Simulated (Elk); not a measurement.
# CaCoS3: spin-resolved bands and density of states, part 2 of 2

How do the spin channels of CaCoS3 fill?

Elk 11.2.3 (patched build); PBEsol with U = 5.28 eV, J = 0.90 eV on Co d; all-electron APW+lo, Dirac cores, scalar-relativistic bands.

So far: The starting structure; The magnetic state.

## (3) Bands and density of states

The potential is kept. Point names follow a standard table for this cell's lattice and can differ from other conventions. The density of states is interpolated from the levels on the mesh (so its value at the Fermi level can differ from the smeared one of the ground-state run), and the bands are solved anew along a path of special points.

elk.in reads:

```
tasks
  10
  20
  15

xctype
  22

rgkmax
  7.0

nempty
  14

swidth
  0.005

reducebf
  0.6

epsengy
  1e-05

maxscl
  100

lmaxi
  2

spinpol
  .true.

sppath
  './'

avec
  7.29021945865 0.00000000000 0.00000000000
  0.00000000000 7.29021945865 0.00000000000
  0.00000000000 0.00000000000 7.29021945865

atoms
  3
  'Ca.in'
  1
  0.0000000000 0.0000000000 0.0000000000   0.000000 0.000000 0.000000
  'Co.in'
  1
  0.5000000000 0.5000000000 0.5000000000   0.000000 0.000000 -0.000300
  'S.in'
  3
  0.0000000000 0.5000000000 0.5000000000   0.000000 0.000000 0.000000
  0.5000000000 0.0000000000 0.5000000000   0.000000 0.000000 0.000000
  0.5000000000 0.5000000000 0.0000000000   0.000000 0.000000 0.000000

ngridk
  6 6 6

dft+u
  1 1
  2 2 0.194036 0.033074

wplot
  300 60 1
  -0.35000 0.25000

plot1d
  7 84
  0.00000000 0.00000000 0.00000000
  0.00000000 0.50000000 0.00000000
  0.50000000 0.50000000 0.00000000
  0.00000000 0.00000000 0.00000000
  0.50000000 0.50000000 0.50000000
  0.00000000 0.50000000 0.00000000
  0.50000000 0.50000000 0.50000000
```

On the command line:

```console
> OMP_NUM_THREADS=4 elk
```

The log of the run:

```text
┌─────────────────────────────────┐
│ Elk code version 11.2.3 started │
└─────────────────────────────────┘

Info(readinput): the functional depends on the density's gradient
 muffin-tin radial points multiplied by    2.00000
 (not where nrmtscf is given)

┌───────────────────┐
│ Current task : 10 │
└───────────────────┘
Info(checkmt): changed muffin-tin radius of species 2 (Co) from   2.4000 to   1.8757
Info(checkmt): changed muffin-tin radius of species 3 (S) from   2.2000 to   1.7194

Info(writedos):
 Total density of states written to TDOS.OUT

 Partial density of states written to PDOS_Sss_Aaaaa.OUT
 for all species and atoms

 Spin-quantisation axis :    0.000000000       0.000000000       1.000000000

 Eigenvalues of a random matrix symmetrised with the site
 symmetries in the Yₗₘ basis written to ELMIREP.OUT for all
 species and atoms. Degenerate eigenvalues correspond to
 irreducible representations of each site symmetry group

 Interstitial density of states written to IDOS.OUT

 Fermi energy is at zero in plots

 DOS units are states/Hartree/unit cell

┌───────────────────┐
│ Current task : 20 │
└───────────────────┘

Info(bandstr):
 Band structure plot written to BAND.OUT

 Fermi energy is at zero in plot

 Vertex location lines written to BANDLINES.OUT

┌───────────────────┐
│ Current task : 15 │
└───────────────────┘

Warning(linengy): could not find 1 linearisation energies in s.c. loop 1

Info(writelsj):
 muffin-tin L, S and J expectation values written to LSJ.OUT

┌──────────────────┐
│ Elk code stopped │
└──────────────────┘
```

Wall time 60 s (4 threads of Arm Neoverse V1, shared host); peak memory 0.56 GiB; 3.2 min of CPU time.

Electronic bands along the path, in eV, zero at the Fermi level; # counts the bands kept:

| point | up #10 | up #11 | up #12 | up #13 | down #10 | down #11 | down #12 | down #13 |
| --- | --- | --- | --- | --- | --- | --- | --- | --- |
| Γ | -1.73 | -1.73 | 0.53 | 0.53 | -1.20 | -1.20 | 0.54 | 0.54 |
| 0.45 of the way | -1.50 | -1.24 | 0.29 | 0.29 | -1.46 | -0.69 | 0.31 | 0.31 |
| X | -0.75 | -0.75 | -0.31 | -0.31 | -0.74 | -0.55 | -0.24 | -0.24 |
| 0.55 of the way | -0.75 | -0.61 | -0.05 | -0.04 | -0.70 | -0.53 | 0.00 | 0.39 |
| M | -0.78 | -0.78 | -0.01 | 1.05 | -0.70 | -0.70 | 0.44 | 1.07 |
| halfway | -1.32 | -1.19 | -0.09 | -0.06 | -1.19 | -1.13 | -0.02 | 0.30 |
| Γ | -1.73 | -1.73 | 0.53 | 0.53 | -1.20 | -1.20 | 0.54 | 0.54 |
| halfway | -1.25 | -1.25 | -0.66 | 2.76 | -1.12 | -1.12 | -0.64 | 3.02 |
| R | 1.51 | 1.51 | 1.51 | 2.19 | 1.53 | 1.53 | 1.53 | 2.20 |
| halfway | -1.21 | -0.42 | 0.15 | 2.73 | -1.11 | -0.38 | 0.19 | 3.05 |
| X | -0.75 | -0.75 | -0.31 | -0.31 | -0.74 | -0.55 | -0.24 | -0.24 |
| 0.47 of the way | -1.36 | -0.49 | 0.07 | 2.44 | -1.25 | -0.45 | 0.11 | 2.75 |
| R | 1.51 | 1.51 | 1.51 | 2.19 | 1.53 | 1.53 | 1.53 | 2.20 |

The density of states has structure finer than the step of the table below, so its rows give means over 0.5 eV, whole bins alone (the curve runs from -9.52 to 6.75 eV). Peaks (eV: height): up -7.07: 4.08, -6.69: 2.96, -1.74: 3.90, -0.65: 2.62; down -6.97: 3.52, -6.42: 4.19, -1.69: 3.68, -0.60: 2.92; Ca1 p up -7.13: 0.0574, -1.74: 0.0217, -0.22: 0.0178, 6.26: 0.0392; Ca1 p down -7.18: 0.048, -1.47: 0.0172, 4.63: 0.0314, 6.31: 0.041; Co2 d up -7.07: 1.04, -6.75: 1.19, -1.74: 1.98, -0.65: 1.02.

The density of states by energy, zero at the Fermi level; means over each step; 7 of 8 lines; values in states/eV/cell:

| energy (eV) | up | down | Ca1 p up | Ca1 p down | Co2 d up | Co2 d down | S3 p up |
| --- | --- | --- | --- | --- | --- | --- | --- |
| -9.0 | 0.420 | 0.352 | 0.00250 | 0.00222 | 0.0407 | 0.0289 | 0.0392 |
| -8.5 | 1.21 | 1.12 | 0.00981 | 0.00929 | 0.172 | 0.139 | 0.110 |
| -8.0 | 1.27 | 1.28 | 0.0203 | 0.0200 | 0.229 | 0.206 | 0.112 |
| -7.5 | 1.42 | 1.31 | 0.0271 | 0.0245 | 0.274 | 0.239 | 0.122 |
| -7.0 | 3.10 | 2.62 | 0.0316 | 0.0345 | 0.834 | 0.546 | 0.271 |
| -6.5 | 1.84 | 2.33 | 0.00534 | 0.00646 | 0.665 | 0.853 | 0.139 |
| -6.0 | 0.799 | 0.934 | 0.00219 | 0.00250 | 0.276 | 0.319 | 0.0534 |
| -5.5 | 0.667 | 0.698 | 7.5e-4 | 8.3e-4 | 0.240 | 0.241 | 0.0422 |
| -5.0 | 0.793 | 0.772 | 4.9e-4 | 4.8e-4 | 0.357 | 0.326 | 0.0376 |
| -4.5 | 0.338 | 0.449 | 1.2e-4 | 1.9e-4 | 0.194 | 0.252 | 0.00822 |
| -4.0 | 0.118 | 0.107 | 2.6e-4 | 2.1e-4 | 0.0215 | 0.0206 | 0.00942 |
| -3.5 | 0.402 | 0.356 | 0.00236 | 0.00203 | 0.0503 | 0.0415 | 0.0373 |
| -3.0 | 0.900 | 0.815 | 0.00749 | 0.00670 | 0.163 | 0.137 | 0.0804 |
| -2.5 | 1.49 | 1.41 | 0.0153 | 0.0142 | 0.352 | 0.318 | 0.129 |
| -2.0 | 1.83 | 1.35 | 0.0143 | 0.0125 | 0.761 | 0.455 | 0.121 |
| -1.5 | 2.03 | 2.35 | 0.0139 | 0.0151 | 0.968 | 1.07 | 0.126 |
| -1.0 | 1.71 | 1.66 | 0.00421 | 0.00516 | 0.565 | 0.582 | 0.163 |
| -0.5 | 1.77 | 1.95 | 0.00878 | 0.00881 | 0.579 | 0.722 | 0.171 |
| 0.0 | 1.51 | 1.42 | 0.00942 | 0.0102 | 0.368 | 0.302 | 0.167 |
| 0.5 | 0.931 | 1.02 | 0.00543 | 0.00586 | 0.175 | 0.228 | 0.116 |
| 1.0 | 0.621 | 0.626 | 0.00376 | 0.00288 | 0.137 | 0.186 | 0.0710 |
| 1.5 | 0.572 | 0.521 | 0.00568 | 0.00426 | 0.166 | 0.177 | 0.0441 |
| 2.0 | 0.470 | 0.564 | 0.00693 | 0.00682 | 0.133 | 0.186 | 0.0264 |
| 2.5 | 0.348 | 0.424 | 0.00577 | 0.00679 | 0.0799 | 0.111 | 0.0156 |
| 3.0 | 0.380 | 0.404 | 0.00700 | 0.00822 | 0.0635 | 0.0681 | 0.0131 |
| 3.5 | 0.315 | 0.315 | 0.00500 | 0.00663 | 0.0592 | 0.0522 | 0.0127 |
| 4.0 | 0.386 | 0.315 | 0.00400 | 0.00596 | 0.0850 | 0.0535 | 0.0189 |
| 4.5 | 0.857 | 0.850 | 0.0118 | 0.0180 | 0.151 | 0.132 | 0.0313 |
| 5.0 | 1.11 | 1.17 | 0.0266 | 0.0214 | 0.0807 | 0.134 | 0.0169 |
| 5.5 | 0.878 | 0.897 | 0.0277 | 0.0253 | 0.0721 | 0.0922 | 0.0137 |
| 6.0 | 0.882 | 0.869 | 0.0325 | 0.0318 | 0.0783 | 0.0855 | 0.0167 |

## (4) Outcome

| Quantity | Value |
| --- | --- |
| state | ferromagnetic |
| largest moment | 0.192 μB |

What this shows: Right at the Fermi level (the table gives means over its steps) the density of states is 1.4 states/eV a cell for spin up and 1.3 for spin down. Within the window shown, the centres of the Co2 d states of the two spins lie 0.26 eV apart, a rough measure of the splitting of the spins, to which the U adds. The state is the lowest of the starts that converged; no opposed start was among them. These are Kohn–Sham levels without spin–orbit coupling. The net moment is no whole number, as in a metal, where a U can create or inflate moments that the crystal lacks. With a GGA and lmaxo under 10 this build's totals carry angular errors that reach some ten meV an atom in oxides, so smaller differences are in doubt. A linearisation energy was not found in some loops, which can move the energies.

[Logs and program files are shortened in this print: banners, set-up blocks, solver, clock and traceback lines can be left out without a mark of their own.]

[Logs are printed without paths, hosts, clocks, repeated set-up lines and the standing remarks that a program may print on its own settings, such as how far it seeks lower states.]

[Hosts, paths, dates, database ids (printed as entryN), source tags and the programs' standing remarks are cut or masked in the printed files.]

[Where a cell is said to come from a database of computed structures, the database is the Materials Project.]
